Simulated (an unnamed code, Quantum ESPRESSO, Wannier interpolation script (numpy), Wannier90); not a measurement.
# Turning the moments of MnAu

The moments of MnAu are set along different axes. Does the Hall vector follow them, and does its size change?

Main program and level: unnamed code; PBEsol, plane waves, spinors with spin–orbit coupling; Wannier interpolation.

This is a report of a sequence of runs, with most program output left out.

## (1) The structure

The structure is tetragonal, space group P4/mmm (No. 123). Conventional cell: a = 3.189 Å, b = 3.189 Å, c = 3.310 Å, α = 90.00°, β = 90.00°, γ = 90.00°. Mn has 8 Au at 2.80 Å nearest. Nearest to Au lie 8 Mn at 2.80 Å. Farther neighbours are not listed.

The cell is taken from the Materials Project. The cell comes from a database of computed structures and need not be a phase that has been made.

## (2) Self-consistent run, the unnamed code

Anomalous and spin Hall currents need spin–orbit coupling here, so the states are spinors from the start. The run fixes the density and the energy scale for the windows of the Wannier step. With the coupling on, the direction of the moments lowers the symmetry and decides which components may be finite. A path through the zone is solved too, as a test for the model.

Starting order: parallel moments, majority spin along (0.00, 0.00, 1.00).

Input file input.yaml:

```yaml
crystal:
  lattice:
    - [3.188725, 0.0, 0.0]
    - [0.0, 3.188725, 0.0]
    - [0.0, 0.0, 3.309863]
  atoms:
    - { symbol: Mn, position: [0.5, 0.5, 0.5], spin: 3.5, spin_axis: [0.0, 0.0, 1.0] }
    - { symbol: Au, position: [0.0, 0.0, 0.0] }
kpoints:
  mp_grid: { grid: [7, 7, 6] }
  band_path:
    path:
      - [0.0, 0.0, 0.0]
      - [0.0, 0.5, 0.0]
      - [0.5, 0.5, 0.0]
      - [0.0, 0.0, 0.0]
      - [0.0, 0.0, 0.5]
      - [0.0, 0.5, 0.5]
    npoints: 15
scf:
  occupations: { method: fermi_dirac, width: 0.05 }
  n_extra_bands: 20
  max_iter: 120
hamiltonian:
  xc: pbesol
  pseudopotentials: { kind: nc_fr }
magnetization:
  noncollinear: true
  spin_orbit: true
basis:
  ecutwfc: 1040.0
output:
  write_bands: true
  eigenvalues: true
checkpoint:
  write: ck
```

The run is started by

```bash
$ dft run input.yaml --threads 2 --pin off --max-ram 6144MiB --backend cpu --events-out ev --progress --plain --runs-dir out
```

It took 59 s on 2 threads of Arm Neoverse V2, shared host; peak memory 0.72 GiB.

Numbers from this step:

```
Fermi energy  : 16.90 eV
magnetization : 4.177 μB
```

The run ends ferromagnetic, in the typed pattern.

The cutoff lies under the one recommended for these potentials, to save time; total energies need not be converged at it.

## (3) Overlaps and projections

The dense sums are done on a tight-binding model made from this coarse mesh. The frozen window covers the Fermi energy, where the model has to be best; the outer window reaches high to give the trial orbitals states to project on.

Trial orbitals: Mn 4s, Mn 4p, Mn 3d, Au 6s, Au 6p and Au 5d (36 spinor functions). The windows are counted from the Fermi energy of the run before: outer to 37.9 eV above it, frozen to 3.0 eV.

input.yaml, the sections that differ from step 2:

```yaml
kpoints:
  mp_grid: { grid: [7, 7, 6] }
checkpoint:
  read: ck
  post_process_only: true
output:
  wannier:
    kmesh: [4, 4, 4]
    projections:
      - { species: Mn, l: s, shell: 4 }
      - { species: Mn, l: p, shell: 4 }
      - { species: Mn, l: d, shell: 3 }
      - { species: Au, l: s, shell: 6 }
      - { species: Au, l: p, shell: 6 }
      - { species: Au, l: d, shell: 5 }
    seedname: w
    disentanglement:
      window: [7.58, 54.79]
      frozen_window: [7.58, 19.9]
      conv_tol: 1.0e-07
      mix: 1.0
    minimise: true
    conv_tol: 1.0e-05
    max_iter: 1500
    write_tb: true
    ahc: { kmesh: [16, 16, 16], sigma_tolerance_s_per_cm: 10.0 }
# crystal, scf, hamiltonian, magnetization, basis: as in step 2
```

The job ended after 3.7 min (2 threads; peak memory 1.1 GiB).

Read from the output:

| Quantity | Value |
| --- | --- |
| gauge-invariant spread | 25.48 Å² |
| total spread | 31.40 Å² |
| line searches of the spread | 39 |
| subspace iterations | 44 |
| mean miss of frozen states between mesh points | 0.007552 eV |

The run warns that some states missed the solver's threshold; the test on the path below shows whether that reached the model.

## (4) Berry-phase sums

The Berry curvature peaks sharply where spin–orbit coupling splits states near the Fermi energy, so the sum is repeated on finer meshes, and a temperature smooths the occupation step.

A script picks the subspace from the projections, lowers the spread by a short descent, and takes spin and orbital operators from the orthonormalised projections. Pairs of states closer than 0.02 eV are damped in the spin and orbital sums (the key broadening serves the optics alone). Meshes are rounded to multiples of the Wannier mesh, and the results are averaged over the point group, which imposes its zeros and equalities. The tops of the windows are set anew from the energies on the Wannier mesh. Vectors are given as (σ_yz, σ_zx, σ_xy). The axis is that of the majority spin, which the programs print as a positive magnetization (up less down electrons); the magnetic moment of electrons points against their spin, so papers that count along it give the other sign.

Input file berry.in:

```
seed = w
model = projections
fermi_energy = 16.90441
temperature = 300
threads = 2
electrons = 18
moments = -0.000 0.000 3.687  0.000 0.000 0.122
meshes = 20 20 20  44 44 44  64 64 64
reduce_mesh = true
outer_window = 7.58 54.68
frozen_window = 7.58 19.90
subspace_iterations = 15
spread_steps = 150
start = atomic
broadening = 0.2
plane = -0.0 -0.5 -0.5  0 1 0  0 0 1
plane_points = 61
node_window = 0.2
node_mesh = 14
tight_binding_limit = true
bands_file = bands.tsv
path = 0 0 0  0 0.5 0  0.5 0.5 0  0 0 0  0 0 0.5  0 0.5 0.5
check_window = 1.5
```

The run is started by

```bash
$ python berry.py berry.in
```

Elapsed: 75 s, on 2 threads; peak memory 0.34 GiB; 2.2 min of CPU time.

Counting electrons on the dense mesh moves the Fermi energy by +27 meV from the typed one; the mesh and smearing of the self-consistent run and the miss of the model all enter. All sums of the script use the moved value.

The model follows the run's bands within 1.5 eV of the Fermi energy to 9.7 meV r.m.s. and 50 meV at worst, inside the 50 and 400 meV that were set as limits.

On the meshes from coarse to fine the Hall conductivity along the spin axis at 300 K reads -117, -167 and -211 S/cm. The last step changes it by about 21 %, so the sum is not converged.

On the meshes from coarse to fine the spin Hall component z:xy at 300 K reads 46, 75 and 78 (hbar/e) S/cm. The last step changes it by about 4 %.

T = 300 K, mesh [64, 64, 64]. Table of anomalous Hall conductivity, xy by shift of the Fermi energy, zero at the neutral filling:

```
shift of the Fermi energy (eV)  anomalous Hall conductivity, xy (S/cm)
                         -1.50                                    82.1
                         -1.35                                     547
                         -1.20                                     568
                         -1.05                                   -32.2
                         -0.95                                    -121
                         -0.80                                    -173
                         -0.65                                    -220
                         -0.50                                    -219
                         -0.35                                    -219
                         -0.20                                    -285
                         -0.05                                    -194
                          0.00                                    -211
                          0.05                                    -221
                          0.20                                    -227
                          0.35                                    -390
                          0.50                                    -557
                          0.65                                    -254
                          0.80                                    -145
                          0.95                                     227
                          1.05                                     162
                          1.20                                    58.7
                          1.35                                     194
                          1.50                                     275
```

T = 300 K, mesh [64, 64, 64]. Table of spin Hall conductivity, z:xy by shift of the Fermi energy, zero at the neutral filling:

```
shift of the Fermi energy (eV)  spin Hall conductivity, z:xy ((hbar/e) S/cm)
                         -1.50                                           624
                         -1.35                                           548
                         -1.20                                           447
                         -1.05                                           404
                         -0.95                                           389
                         -0.80                                           367
                         -0.65                                           332
                         -0.50                                           274
                         -0.35                                           240
                         -0.20                                           179
                         -0.05                                            92
                          0.00                                          78.1
                          0.05                                          80.3
                          0.20                                           164
                          0.35                                           257
                          0.50                                           187
                          0.65                                          68.1
                          0.80                                          -8.8
                          0.95                                          79.5
                          1.05                                          68.6
                          1.20                                          28.2
                          1.35                                          -2.5
                          1.50                                           -51
```

## (5) The state with spin–orbit coupling, the unnamed code

The moments are set along another axis, and the chain is run anew.

Starting order: parallel moments, majority spin along (1.00, 0.00, 0.00).

input.yaml, the sections that differ from step 3:

```yaml
crystal:
  lattice:
    - [3.188725, 0.0, 0.0]
    - [0.0, 3.188725, 0.0]
    - [0.0, 0.0, 3.309863]
  atoms:
    - { symbol: Mn, position: [0.5, 0.5, 0.5], spin: 3.5, spin_axis: [1.0, 0.0, 0.0] }
    - { symbol: Au, position: [0.0, 0.0, 0.0] }
kpoints:
  mp_grid: { grid: [7, 7, 6] }
  band_path:
    path:
      - [0.0, 0.0, 0.0]
      - [0.0, 0.5, 0.0]
      - [0.5, 0.5, 0.0]
      - [0.0, 0.0, 0.0]
      - [0.0, 0.0, 0.5]
      - [0.0, 0.5, 0.5]
    npoints: 15
output:
  write_bands: true
  eigenvalues: true
checkpoint:
  write: ck
# scf, hamiltonian, magnetization, basis: as in step 3
```

The run is started by

```bash
$ dft run input.yaml --threads 2 --pin off --max-ram 6144MiB --backend cpu --events-out ev --progress --plain --runs-dir out
```

Wall time 80 s (2 threads); peak memory 0.79 GiB.

This step gave:

```yaml
fermi_energy: 16.91 eV
magnetization: 4.164 μB
```

The run ends ferromagnetic, in the typed pattern.

## (6) Overlaps and projections

The Wannier step is made anew for this run.

Trial orbitals: Mn 4s, Mn 4p, Mn 3d, Au 6s, Au 6p and Au 5d (36 spinor functions). The windows are counted from the Fermi energy of the run before: outer to 37.9 eV above it, frozen to 3.0 eV.

input.yaml, the sections that differ from step 5:

```yaml
kpoints:
  mp_grid: { grid: [7, 7, 6] }
checkpoint:
  read: ck
  post_process_only: true
output:
  wannier:
    kmesh: [4, 4, 4]
    projections:
      - { species: Mn, l: s, shell: 4 }
      - { species: Mn, l: p, shell: 4 }
      - { species: Mn, l: d, shell: 3 }
      - { species: Au, l: s, shell: 6 }
      - { species: Au, l: p, shell: 6 }
      - { species: Au, l: d, shell: 5 }
    seedname: w
    disentanglement: { window: [7.58, 54.79], frozen_window: [7.58, 19.91] }
# crystal, scf, hamiltonian, magnetization, basis: as in step 5
```

It took 3 min on 2 threads; peak memory 1.1 GiB.

The run warns that some states missed the solver's threshold; the test on the path below shows whether that reached the model.

The run wrote the overlaps, projections and energies for the next step.

## (7) Berry-phase sums

The script again builds its own model from the overlaps and sums it.

Input file berry.in:

```
seed = w
model = projections
fermi_energy = 16.90715
temperature = 300
threads = 2
electrons = 18
moments = 3.683 0.000 0.000  0.119 -0.000 0.000
meshes = 16 16 16  32 32 32  48 48 48
reduce_mesh = true
outer_window = 7.58 54.68
frozen_window = 7.58 19.91
subspace_iterations = 15
spread_steps = 150
start = atomic
l_leaves_out = 2 5  # p shells of the metals
broadening = 0.2
plane = -0.0 -0.5 -0.5  0 1 0  0 0 1
plane_points = 61
node_window = 0.2
node_mesh = 14
tight_binding_limit = true
bands_file = bands.tsv
path = 0 0 0  0 0.5 0  0.5 0.5 0  0 0 0  0 0 0.5  0 0.5 0.5
check_window = 1.5
```

The run is started by

```bash
$ python berry.py berry.in
```

Elapsed: 65 s, on 2 threads; peak memory 0.34 GiB; 1.9 min of CPU time.

Counting electrons on the dense mesh moves the Fermi energy by +28 meV from the typed one; the mesh and smearing of the self-consistent run and the miss of the model all enter. All sums of the script use the moved value.

The model follows the run's bands within 1.5 eV of the Fermi energy to 13 meV r.m.s. and 111 meV at worst, inside the 50 and 400 meV that were set as limits.

On the meshes from coarse to fine the Hall conductivity along the spin axis at 300 K reads -373, -172 and -260 S/cm. The last step changes it by about 34 %, so the sum is not converged.

On the meshes from coarse to fine the spin Hall component x:yz at 300 K reads 78, 146 and 145 (hbar/e) S/cm. The last step changes it by under 1 %.

T = 300 K, mesh [48, 48, 48]. Anomalous Hall conductivity, yz against shift of the Fermi energy, zero at the neutral filling:

shift of the Fermi energy (eV), anomalous Hall conductivity, yz (S/cm) and a bar from the least value:
```
    -1.50        111 ########################
    -1.40        184 ###########################
    -1.30        235 #############################
    -1.20        271 ##############################
    -1.10        262 ##############################
    -1.00        141 #########################
    -0.90         11 ####################
    -0.80       -150 ##############
    -0.65       -294 ########
    -0.55       -396 #####
    -0.45       -452 ##
    -0.35       -516 
    -0.25       -489 #
    -0.15       -374 #####
    -0.05       -370 ######
     0.00       -260 ##########
     0.05       -173 #############
     0.15        -88 ################
     0.25       -185 #############
     0.35       -208 ############
     0.45       -146 ##############
     0.55       -230 ###########
     0.65       -346 ######
     0.80       -341 #######
     0.90       -118 ###############
     1.00         23 #####################
     1.10         92 #######################
     1.20         86 #######################
     1.30        197 ###########################
     1.40        233 #############################
     1.50        228 ############################
```

T = 300 K, mesh [48, 48, 48]. The spin Hall conductivity, x:yz by shift of the Fermi energy, zero at the neutral filling:

```
shift of the Fermi energy (eV)  spin Hall conductivity, x:yz ((hbar/e) S/cm)
                         -1.50                                           448
                         -1.35                                           450
                         -1.20                                           358
                         -1.05                                           419
                         -0.95                                           432
                         -0.80                                           386
                         -0.65                                           301
                         -0.50                                           218
                         -0.35                                           138
                         -0.20                                           115
                         -0.05                                           145
                          0.00                                           145
                          0.05                                           151
                          0.20                                           223
                          0.35                                           267
                          0.50                                           265
                          0.65                                           111
                          0.80                                         -23.1
                          0.95                                         -51.6
                          1.05                                         -17.3
                          1.20                                         -17.9
                          1.35                                           -18
                          1.50                                         -58.1
```

## (8) Side by side

```
                          run  Hall conductivity along the spin axis (S/cm)  miss along the path near the Fermi energy, r.m.s. (eV)  Hall vector (S/cm)  core-minutes
spin along (0.00, 0.00, 1.00)                                          -211                                                 0.00973        (0, 0, -211)            12
spin along (1.00, 0.00, 0.00)                                          -260                                                  0.0130        (-260, 0, 0)            11
```

## (9) Summary of results

```yaml
hall_conductivity_along_the_spin_axis_spin_along_0p00_0p00_1p00: -211 S/cm, in doubt
hall_conductivity_along_the_spin_axis_spin_along_1p00_0p00_0p00: -260 S/cm, in doubt
```

In words: The part along the spin axis is -211 and -260 S/cm for the axes in turn; the spread, 49, is no larger than the last mesh step of the sums (88), so no anisotropy is resolved. In doubt for spin along (0.00, 0.00, 1.00): the Hall value (not converged in the mesh) and the spin Hall value (on the coarsest mesh the averaging over the point group removed a part that isn't small against it). In doubt for spin along (1.00, 0.00, 0.00): the Hall value (not converged in the mesh). The key l_leaves_out is set in some of the runs alone, so the orbital Hall values in their logs rest on different operators. Some of the Wannier steps also ran the program's own minimisation, which adds to their cost and isn't used in the sums. The free energy is lowest for spin along (1.00, 0.00, 0.00), by 0.15 meV a cell; on these meshes that difference is a rough guide at best. Only the intrinsic part is computed; wherever there are carriers, scattering adds side-jump and skew parts of either sign. The typed magnetic state was kept; it was not shown to be the lowest, and a real sample may order otherwise. The cell comes from a database of computed structures and need not be a phase that has been made.

[Logs and program files are shortened in this print: banners, set-up blocks, solver, clock and traceback lines can be left out without a mark of their own.]

[Logs are printed without paths, hosts, clocks, repeated set-up lines and the standing remarks that a program may print on its own settings, such as how far it seeks lower states.]

[Hosts, paths, dates, database ids (printed as entryN), source tags and the programs' standing remarks are cut or masked in the printed files.]

[Where a cell is said to come from a database of computed structures, the database is the Materials Project.]

[Lattice constants of own cells that a recipe calls measured were typed without a cited source.]

[This study's Quantum ESPRESSO runs used version 7.5.]
